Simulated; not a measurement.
# Optical response of a layer of TiSeS (model structure), part 2 of 2

Wanted: the polarisability per area and the absorbance of a TiSeS (model structure) sheet. The structure is a model built here, which may or may not match a known phase.

DFT, PBE, plane-wave PAW, default files, scalar-relativistic, independent-particle optical response without local fields.

So far. Step 3 (Ground state and bands): There are states at the Fermi level within the smearing, so the occupations stay smeared and the carriers get a Drude term.

### 4. Spectrum

With the density converged, the vertical transitions are summed over the zone.

This step: DFT, PBE, plane-wave PAW, default files, scalar-relativistic, independent-particle optical response without local fields.

Contents of input.yaml:

```yaml
crystal:
  lattice:
    - [3.4739483637, 2.8e-09, 0.0]
    - [-1.7369741843, 3.008527533, 0.0]
    - [0.0, 0.0, 29.6108840094]
  atoms:
    - { symbol: Se, position: [0.6666666667, 0.3333333333, 0.3692370583] }
    - { symbol: Ti, position: [0.0, 0.0, 0.3142788026] }
    - { symbol: S, position: [0.3333333333, 0.6666666667, 0.2690577287] }
  periodic: [true, true, false]
kpoints:
  mp_grid: { grid: [12, 12, 1] }
scf:
  occupations: { method: fermi_dirac, width: 0.1 }
hamiltonian:
  xc: pbe
  pseudopotentials: { kind: paw }
output:
  optics:
    e_range: [0, 12]
    de: 0.05
    sigma: 0.1
    drude_damping: 0.05
    nscf_kmesh: { grid: [21, 21, 1] }
    bands: { spectra_wanted_up_to: 12 }
```

Launch:

```sh
$ dft run input.yaml --threads 4 --pin off --max-ram 8192MiB --backend cpu --events-out ev --progress --plain --runs-dir out
```

Numbers of over 12 decimals in the logs are rounded to 6 here.

Output:

```text
[...]
Crystal: 3 atoms, lattice volume = 309.477 Å³
Basis set: ecut = 420 eV, 6033 PW (Γ)
Bands: 21, of which v1, the nominal top of the filled ones, is band 17 counted from 1 (16 counted from 0)
Symmetry: 6 space group operations
[...]
k-points: 19 of 144 (time reversal used)
[...]
SCF iter   1: F=—  HF=-8874.484735 eV  |F-HF|=—  |Δ(HF+E_count)|=         —  Δρ=1.71e-3  dr2=1.09e-1  ethr=1.77e-3  ⟨swp⟩=10.4  Hψ=2602  notcnv=0
[...]
SCF iter  11: F=-8874.475929 eV  HF=-8874.475929 eV  |F-HF|=1.82e-12  |Δ(HF+E_count)|=  1.18e-10  Δρ=3.53e-8  dr2=2.58e-12  ethr=1.00e-12  ⟨swp⟩=6.4  Hψ=1389  notcnv=0
SCF 1 converged in 11 iterations: F = -8874.475929 eV  dr2 = 2.58e-12
[...]
WARN: output.optics: on 5 of the rows wanted, those up to 12.000 eV, the energy-loss function is not bounded in the bands left out, and is left empty along some axis. In full: what the bands over the 65 summed would add to eps1, eps2 and the energy-loss function is held between a lower and an upper bound (7 Lanczos steps). eps1, eps2 and their loss function (loss_summed_bands) are given on every row as the summed ban [...]
SCF converged after 11 iterations
Free energy (F): -8874.475929 eV
[...]
Internal energy: -8874.454058 eV  (E = F + TS)
E sigma→0 (E₀):  -8874.464994 eV
Entropy (-TS):   -0.021871 eV (-7.290 meV/atom)
Fermi energy:    -5.510916 eV
[...]
--- Band table (eV; the first three rows and the last of 19) ---
  k-point 0: bands = [... 13 lower, -8.1663, -7.0125, -5.1251, -5.1251, -5.0402, -5.0402, -4.4605, -1.9463]
  k-point 1: bands = [... 13 lower, -8.1466, -6.8182, -5.9198, -5.6111, -4.8656, -4.5785, -4.2459, -2.2888]
  k-point 2: bands = [... 13 lower, -8.1045, -7.1175, -6.5324, -6.0699, -4.9503, -4.2077, -4.0235, -2.7400]
  k-point 18: bands = [... 13 lower, -9.4378, -8.2042, -7.9069, -7.7820, -4.3830, -4.0898, -3.9486, -2.6176]
  the weakly bound empty levels are not read free of the cell's end (no_gap_told)
```

Run time: 84 s. Hardware: 4 threads of Arm Neoverse V2, shared host; peak memory 2.1 GiB.

Read-outs, printed or worked out from the files:

- strongest absorbance peak: 1.281 eV
- peak absorbance: 18.37 %
- bands summed: 65
- spectra valid up to: 18.94 eV
- program's estimate of the k-sum error in Im epsilon: 0.1 %
- electrons in the f-sum: 18.10

The absorbance of the free sheet, E ∥ x or y has structure finer than the step of the table below, so its rows give means over 0.25 eV, whole bins alone (the curve runs from 0.3 to 12 eV). Peaks (eV: height): 1.300: 18.2, 3.850: 16.4, 5.500: 10.9, 7.650: 8.51, 10.100: 15.7.

Table of absorbance of the free sheet, E ∥ x or y by photon energy; means over each step:

```
photon energy (eV)  absorbance of the free sheet, E ∥ x or y (%)
              0.50                                          1.55
              0.75                                          3.41
              1.00                                          6.11
              1.25                                          15.2
              1.50                                          9.13
              1.75                                          4.62
              2.00                                          3.58
              2.25                                          4.10
              2.50                                          6.20
              2.75                                          6.25
              3.00                                          5.85
              3.25                                          7.43
              3.50                                          8.20
              3.75                                          12.8
              4.00                                          13.7
              4.25                                          13.0
              4.50                                          13.0
              4.75                                          12.5
              5.00                                          9.46
              5.25                                          6.81
              5.50                                          9.62
              5.75                                          6.77
              6.00                                          5.53
              6.25                                          4.46
              6.50                                          4.26
              6.75                                          2.85
              7.00                                          3.24
              7.25                                          4.30
              7.50                                          6.72
              7.75                                          7.47
              8.00                                          5.95
              8.25                                          6.07
              8.50                                          7.58
              8.75                                          10.9
              9.00                                          10.9
              9.25                                          11.1
              9.50                                          11.3
              9.75                                          11.4
             10.00                                          13.8
             10.25                                          14.0
             10.50                                          13.2
             10.75                                          11.6
             11.00                                          10.5
             11.25                                          9.81
             11.50                                          10.1
             11.75                                          9.15
```

The Im polarisability per area, E ∥ x or y has structure finer than the step of the table below, so its rows give means over 0.25 eV, whole bins alone (the curve runs from 0.3 to 12 eV). Peaks (eV: height): 1.250: 27.7, 3.850: 8.06.

Im polarisability per area, E ∥ x or y against photon energy; means over each step:

```
photon energy (eV)  Im polarisability per area, E ∥ x or y (Å)
              0.50                                        4.96
              0.75                                        7.30
              1.00                                        10.2
              1.25                                        22.9
              1.50                                        10.9
              1.75                                        4.40
              2.00                                        2.93
              2.25                                        2.98
              2.50                                        4.15
              2.75                                        3.82
              3.00                                        3.26
              3.25                                        3.88
              3.50                                        4.03
              3.75                                        6.21
              4.00                                        6.32
              4.25                                        5.56
              4.50                                        5.24
              4.75                                        4.75
              5.00                                        3.32
              5.25                                        2.19
              5.50                                        3.06
              5.75                                        1.99
              6.00                                        1.54
              6.25                                        1.18
              6.50                                        1.08
              6.75                                       0.684
              7.00                                       0.750
              7.25                                       0.974
              7.50                                        1.51
              7.75                                        1.64
              8.00                                        1.24
              8.25                                        1.23
              8.50                                        1.52
              8.75                                        2.21
              9.00                                        2.14
              9.25                                        2.13
              9.50                                        2.12
              9.75                                        2.08
             10.00                                        2.54
             10.25                                        2.51
             10.50                                        2.28
             10.75                                        1.93
             11.00                                        1.68
             11.25                                        1.53
             11.50                                        1.55
             11.75                                        1.35
```

Table of Re polarisability per area, E ∥ x or y by photon energy:

photon energy (eV), Re polarisability per area, E ∥ x or y (Å) and a bar from the least value:
```
     0.50        1.3 ##############
     0.75        9.0 ###########################
     1.00       11.0 ##############################
     1.25        6.9 #######################
     1.50       -7.8 
     1.75       -3.4 #######
     2.00       -0.5 ############
     2.25        1.2 ##############
     2.50        2.3 ################
     2.75        1.1 ##############
     3.00        1.5 ###############
     3.25        2.9 #################
     3.50        1.9 ###############
     3.75        3.9 ###################
     4.00       -0.7 ###########
     4.25        0.1 #############
     4.50       -1.1 ###########
     4.75       -1.8 ##########
     5.00       -2.8 ########
     5.25       -1.4 ##########
     5.50       -1.5 ##########
     5.75       -1.7 ##########
     6.00       -1.6 ##########
     6.25       -1.3 ##########
     6.50       -0.9 ###########
     6.75       -0.6 ############
     7.00        0.0 ############
     7.25        0.3 #############
     7.50        0.7 #############
     7.75       -0.2 ############
     8.00        0.1 #############
     8.25        0.4 #############
     8.50        0.9 ##############
     8.75        0.5 #############
     9.00        0.1 #############
     9.25        0.1 #############
     9.50       -0.1 ############
     9.75        0.1 #############
    10.00        0.2 #############
    10.25       -0.8 ###########
    10.50       -1.0 ###########
    10.75       -1.2 ##########
    11.00       -1.1 ###########
    11.25       -1.2 ###########
    11.50       -0.9 ###########
    11.75       -1.1 ###########
    12.00       -1.0 ###########
```

### 5. Summary of results

```
gap on the path           : 0 eV
strongest absorbance peak : 1.28 eV
peak absorbance           : 18.4 %
```

In words: At this level (PBE, independent particles) the TiSeS sheet is metallic or nearly so and absorbs 4.1 % of green light at normal incidence. In the base run the highest peak of the absorbance, the carriers’ rise at the lowest energies apart, is 18.4 % of normally incident light, at 1.28 eV (E ∥ x, up to 12 eV). The carriers' damping of 0.05 eV is typed, not computed; it shapes the response at the lowest energies. The run has no spin polarisation; magnetic order or correlation, untested here, could change the spectrum. In the base run the cell is 29.6 Å high, and the in-plane polarisability is (ε − 1) times that height over 4π; a run in another cell uses its own height. The Fermi-Dirac width of 0.1 eV acts as an electron temperature of 1200 K in the carriers' term.

[Logs are printed without paths, hosts, clocks, repeated set-up lines and the standing remarks that a program may print on its own settings, such as how far it seeks lower states.]

[Hosts, paths, dates, database ids (printed as entryN), source tags and the programs' standing remarks are cut or masked in the printed files.]
